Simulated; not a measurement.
# Charge state +1 of Ti_C in C (Fd-3m), part 2 of 2

Wanted: the geometry of Ti_C at charge +1 in C (Fd-3m), and the states that it brings. We take a cell of 128 host atoms with 1 C taken out and 1 Ti put in.

Plane-wave PAW DFT, PBEsol; relaxation and single points of a defect supercell at fixed charge in a uniform background.

So far: Set-up; Geometry, PBEsol.

## (3) Levels and charges at this geometry

Level of this step: plane-wave PAW DFT, PBEsol; single point of a charged defect supercell on the structure relaxed with PBEsol; PAW set soft_1.

The relaxed structure is kept and the sampling changed to a 2×2×2 shifted mesh. This run also reports how far each state near the gap is spread, and the spin density at the nuclei.

The sampling is now a 2×2×2 shifted mesh.

Contents of qp1_M1.point/input.yaml:

```yaml
crystal:
  checkpoint: "../qp1_M1.relax.run"
  host: checkpoint
total_charge: 1
basis:
  ecutwfc: 420
  xc_grid: 2
hamiltonian:
  xc: pbesol
  pseudopotentials: { kind: paw, paw: { folder: soft_1 }, xc_functional: pbe }
kpoints:
  mp_grid: { grid: [2, 2, 2], shift: [0.5, 0.5, 0.5] }
magnetization:
  spin_polarized: true
  initial_magnetization: 1
  spin_locking: { lock_magnetization: hard }
scf:
  occupations: { method: fermi_dirac, width: 0.01 }
  max_iter: 100
output:
  forces: true
  eigenvalues: true
  charged_corrections:
    epsilon: 5.87
    static_epsilon: 5.87
    defect_position: [0.5, 0.5, 0.5]
  eigenstates: { localisation: true }
  populations: true
  efg: {}
checkpoint:
  read: "../qp1_M1.relax.run"
  write: "../qp1_M1.point.run"
  compress: false
  write_wavefunctions: false
  write_every: 100000
```

Started as:

```console
> dft run input.yaml --threads 4 --pin off --max-ram 7536MiB --backend cpu --events-out ev --progress --plain --runs-dir out
```

Numbers of over 12 decimals in the logs are rounded to 6 here.

Output:

```text
[...]
crystal.checkpoint: the structure is that of <dir>, a `relax` run, at its step 12: its result, under pbesol at a charge of 1 e; 128 atoms read, 0 with a starting moment; crystal.structure_sha256 for this input is
[...]
Crystal: 128 atoms, lattice volume = 718.100 Å³
Basis set: ecut = 420 eV, 14163 PW (Γ), exchange–correlation on 144×144×144 points (8 copies of the dense FFT grid, shifted against one another)
Bands: 388, of which v1, the nominal top of the filled ones, is band 260 counted from 1 (259 counted from 0)
Symmetry: 1 space group operations
[...]
k-points: 4 of 8 (time reversal used)
[...]
Stability of the state it starts from, as read at its close in the collinear treatment: not read negative (Ritz values of 1 − χ₀K, real part plus size of imaginary part, from 0.85 to 1.5, by its mixing steps under no symmetry); [...]
Starting moments: Σ|m| = 1 μB on 128 of 128 sites; this step starts from the density that it was given
[...]
iter 1 solved again at ethr=1.44e-5 eV; its pass at ethr=3.10e-3 eV (dr2=7.49e-2 eV) is discarded
[...]
SCF iter   9: F=-33805.528301 eV  HF=-33805.528301 eV  |F-HF|=4.37e-11  |Δ(HF+E_count)|=   3.70e-9  Δρ=3.01e-7 (↑2.98e-7 ↓3.01e-7)  dr2=9.10e-10  dr2_m=3.27e-10  M=1.000 μB ∫|m|=1.037 μB  ethr=9.05e-12  ⟨swp⟩=3.0  Hψ=5418  notcnv=0
SCF 1 converged in 9 iterations: F = -33805.528301 eV  dr2 = 9.10e-10
[...]
SCF converged after 9 iterations
[...]
Magnetization: 1.0000 μB (260.0000 up, 259.0000 down)
Absolute magnetization: 1.0370 μB (∫|ρ↑−ρ↓|, with the PAW one-centre terms)
[...]
Per-site moments (μB) at R_I (Å): [(0.000425529, 0.633807), (0.00146248, 0.633597), (0.000419632, 0.632595), [... 125 left out ...]
Free energy (F): -33805.528301 eV
[...]
Internal energy: -33805.528079 eV  (E = F + TS)
E sigma→0 (E₀):  -33805.528190 eV
Entropy (-TS):   -0.000222 eV (-0.002 meV/atom)
Fermi energy:    13.746730 (↑ 15.108795, ↓ 13.729840) eV
[...]
--- Forces (eV/Å), atoms counted from 1 ---
  atom   1  C      0.03962681    -0.00379163     0.03728463
  atom   2  C     -0.04221261     0.00912022    -0.03929899
  [... 51 atoms left out ...]
  atom  54  C     -0.18721227     0.03135051     0.14927933
  [... 22 atoms left out ...]
  atom  77  C      0.05690615    -0.07061217     0.05102246
  atom  78  C     -0.10717758     0.15865839    -0.12967296
  [... 4 atoms left out ...]
  atom  83  C      0.01617362    -0.08665781     0.04187427
  atom  84  C      0.14624515     0.00774809    -0.16955774
  atom  85  Ti     0.01575328    -0.18490993     0.02153991
  atom  86  C     -0.08590565    -0.00584169    -0.07905833
  atom  87  C      0.05821290     0.00989982    -0.00476722
  [... 5 atoms left out ...]
  atom  93  C      0.05804630    -0.02845702     0.05397917
  [... 23 atoms left out ...]
  atom 117  C     -0.00076030     0.01058008     0.05438452
  [... 11 atoms left out ...]
  max |Σ_I F_I| component: 9.75e-6 eV/Å
--- PAW observables at the nuclei: V_zz in 10²¹ V/m², potentials from the cell's mean, atoms counted from 1 ---
  [... 106 lines on atoms farther from the defect left out ...]
  atom  54  C  V_zz =    -2.858506   η = 0.5649   by run symmetry: allowed
            electrostatic potential = -420.437466 V   contact ρ = 860.689262 e/Å³   contact ρ_s (e/Å³): all electrons +0.042963, valence +0.161972
  [... 44 lines on atoms farther from the defect left out ...]
  atom  77  C  V_zz =    -0.510810   η = 0.5027   by run symmetry: allowed
[...]
atom  78  C  V_zz =    -3.773295   η = 0.4445   by run symmetry: allowed
[...]
atom  83  C  V_zz =    -0.477803   η = 0.4381   by run symmetry: allowed
[...]
atom  84  C  V_zz =    -2.899377   η = 0.5582   by run symmetry: allowed
[...]
atom  85  Ti V_zz =    +2.537875   η = 0.4747   by run symmetry: allowed
[...]
atom  86  C  V_zz =    -3.095262   η = 0.0198   by run symmetry: allowed
[...]
atom  87  C  V_zz =    -0.300387   η = 0.2799   by run symmetry: allowed
[...]
atom  93  C  V_zz =    -0.420184   η = 0.4041   by run symmetry: allowed
[...]
atom 117  C  V_zz =    -0.297022   η = 0.2668   by run symmetry: allowed
[...]
--- Charged-cell corrections in eV (Makov–Payne, q = +1.000 e, ε = 5.870) ---
[...]
E_corr1          = +0.395605  (monopole, q²α_M/2εL)
[...]
--- Band table (eV; the first three rows and the last of 8) ---
[...]
[... further k-points left out ...]
--- Löwdin populations: 128 sites ---
  site symbol       q [e]    m [muB]
     0      C      3.9820     0.0005
     1      C      3.9816     0.0024
  [... 51 atoms left out ...]
    53      C      4.0983     0.1272
  [... 22 atoms left out ...]
    76      C      4.0042     0.0085
    77      C      4.1374     0.0338
  [... 4 atoms left out ...]
    82      C      4.0043     0.0058
    83      C      4.1000     0.1230
    84     Ti     11.0864     0.2641
    85      C      4.2457    -0.0019
    86      C      3.9748     0.0061
  [... 5 atoms left out ...]
    92      C      3.9769     0.0050
  [... 23 atoms left out ...]
   116      C      3.9747     0.0061
  [... 11 atoms left out ...]
  spilling = 0.003248 (of n_electrons = 519.000000)
```

It took 3.8 min on 4 threads of Arm Neoverse V2, shared host; peak memory 5.6 GiB.

Under PBEsol at a 2×2×2 shifted mesh the largest force component on this structure is 0.23 eV/Å, so it isn't at rest in these settings.

States next to the filling edge at the first k-point, on the run's own zero (eigenstates.tsv). The participation number counts the atoms that a state is spread over, of 128; bands count from 0.

| spin | band | energy (eV) | occupation | participation | largest share on | share |
| --- | --- | --- | --- | --- | --- | --- |
| down | 253 | 12.474 | 1.00 | 16.6 | Ti85 | 0.14 |
| down | 254 | 12.760 | 1.00 | 48.4 | C86 | 0.11 |
| down | 255 | 13.068 | 1.00 | 29.7 | Ti85 | 0.12 |
| down | 256 | 13.228 | 1.00 | 50.9 | Ti85 | 0.08 |
| down | 257 | 13.261 | 1.00 | 19.9 | C86 | 0.16 |
| down | 258 | 13.681 | 0.99 | 37.2 | Ti85 | 0.12 |
| down | 259 | 13.892 | 0.00 | 18.2 | Ti85 | 0.18 |
| down | 260 | 16.648 | 0.00 | 2.5 | Ti85 | 0.63 |
| down | 261 | 16.670 | 0.00 | 2.5 | Ti85 | 0.62 |
| down | 262 | 17.769 | 0.00 | 13.9 | Ti85 | 0.23 |
| down | 263 | 17.928 | 0.00 | 24.3 | Ti85 | 0.16 |
| up | 254 | 12.743 | 1.00 | 42.7 | C86 | 0.12 |
| up | 255 | 12.991 | 1.00 | 24.0 | Ti85 | 0.14 |
| up | 256 | 13.090 | 1.00 | 29.0 | Ti85 | 0.13 |
| up | 257 | 13.226 | 1.00 | 20.7 | C86 | 0.16 |
| up | 258 | 13.622 | 1.00 | 53.0 | Ti85 | 0.09 |
| up | 259 | 13.714 | 1.00 | 38.9 | Ti85 | 0.12 |
| up | 260 | 16.535 | 0.00 | 2.4 | Ti85 | 0.64 |
| up | 261 | 16.539 | 0.00 | 2.5 | Ti85 | 0.63 |
| up | 262 | 17.613 | 0.00 | 10.7 | Ti85 | 0.27 |
| up | 263 | 17.855 | 0.00 | 19.7 | Ti85 | 0.19 |
| up | 264 | 17.985 | 0.00 | 29.2 | Ti85 | 0.14 |

Under PBEsol at the first k-point of a 2×2×2 shifted mesh, the highest filled state is spin up, spread over 39 of 128 atoms, and the lowest empty one, 0.18 eV above it, is spin down, spread over 18 of 128 atoms.

Valence electrons by atom (Löwdin), nearest atoms first, with the excess over far atoms of the same element, which can also hold differences between inequivalent host sites (the log counts sites from 0):

| atom | distance from the centre (Å) | electrons | excess |
| --- | --- | --- | --- |
| Ti85 | 0.48 | 11.086 | - |
| C86 | 1.58 | 4.246 | 0.264 |
| C78 | 1.84 | 4.137 | 0.156 |
| C84 | 1.91 | 4.100 | 0.118 |
| C54 | 1.91 | 4.098 | 0.116 |
| C117 | 2.50 | 3.975 | -0.007 |
| C87 | 2.50 | 3.975 | -0.007 |
| C93 | 2.51 | 3.977 | -0.005 |

The largest moments in the atoms' spheres: Ti85 0.16, C54 0.06, C84 0.06, C30 0.02, C78 0.02, C90 0.02 μB.

Isotropic hyperfine couplings from the contact spin densities (Fermi contact term with core polarisation, no dipolar part), the largest:

| atom | isotope | distance from the centre (Å) | contact spin density (e/Å³) | A (MHz) |
| --- | --- | --- | --- | --- |
| C30 | 13C | 3.92 | 0.0434 | 7.2 |
| C90 | 13C | 3.92 | 0.0431 | 7.2 |
| C54 | 13C | 1.91 | 0.0430 | 7.2 |
| C84 | 13C | 1.91 | 0.0414 | 6.9 |
| C79 | 13C | 2.58 | 0.0349 | 5.8 |
| C109 | 13C | 2.58 | 0.0339 | 5.7 |
| C86 | 13C | 1.58 | -0.0231 | -3.9 |
| C53 | 13C | 2.56 | -0.0189 | -3.2 |
| C83 | 13C | 2.56 | -0.0185 | -3.1 |
| C24 | 13C | 3.92 | 0.0172 | 2.9 |

From the caveats of place-levels on the PBEsol run of this state at a 2×2×2 shifted mesh, each cut to its opening words:

- charge +1 (1 μB): it parts from the run at its places by a charge that spreads by about 1.7 Å along one vector (1.4 Å or more is wide), by its potential at epsilon 5.87, taken [...]
- charge +1 (1 μB): a band-filling correction moves a carrier to the host's band edge, which changes its energy by -0.190 eV

## (4) What came out

| Quantity | Value |
| --- | --- |
| charge | +1 |
| total moment | 1.00 μB, locked in the input |
| energy gained in the first finished relaxation of this state as set up | 18.06 eV, from the randomly displaced start |
| largest displacement from the ideal sites | 0.48 Å |
| neighbours of Ti85 | C 1.81, C 1.81, C 1.81, C 2.06, C 2.18, C 2.18, C 2.21 Å |
| move of Ti85 off its site | 0.48 Å |
| highest filled state at the first k-point | spin up, spread over 39 of 128 atoms |
| lowest empty state at the first k-point | 0.18 eV above it, spin down, spread over 18 of 128 atoms |

**Reading.** At charge +1 the cell relaxes by 18.06 eV from its start (a figure that depends in part on that start) in its first finished relaxation; after the last one (PBEsol) atoms stand up to 0.48 Å from the ideal sites; at the first k-point the highest filled state is spread over 39 of 128 atoms and the lowest empty one lies 0.18 eV above it. place-levels (PBEsol) holds charge +1 at 1 μB, and puts (+1/0) at 0.00 eV (with band filling) above the valence top, with a gap of 4.02 eV. The energy fell by 18.060 eV from the randomly displaced start; against the sites as typed, Ti85 ends farthest off, by 0.48 Å, once the mean shift is taken out. Against a neutral run at the same places, place-levels reads the difference in charge as wide (1.75 Å where it is widest against the cell, wide from 1.42 Å); the carrier so read can be that of either run. Under PBEsol at a 2×2×2 shifted mesh, the place-levels run that reads this state adds a band-filling term of -0.19 eV, which it does where it finds carriers beyond a band edge of the host. What this leaves open: PBEsol makes the gap too small and tends to spread out bound carriers; force components of up to 0.23 eV/Å remain in a run at the final settings.

[Logs are printed without paths, hosts, clocks, repeated set-up lines and the standing remarks that a program may print on its own settings, such as how far it seeks lower states.]

[Hosts, paths, dates, database ids (printed as entryN), source tags and the programs' standing remarks are cut or masked in the printed files.]

[A defect's name tells the site on which it was built; relaxed atoms can leave that site.]

[For some hosts the program warned that the k-mesh of the response run may be too coarse for force constants and the static dielectric constant; such warnings are not shown here.]
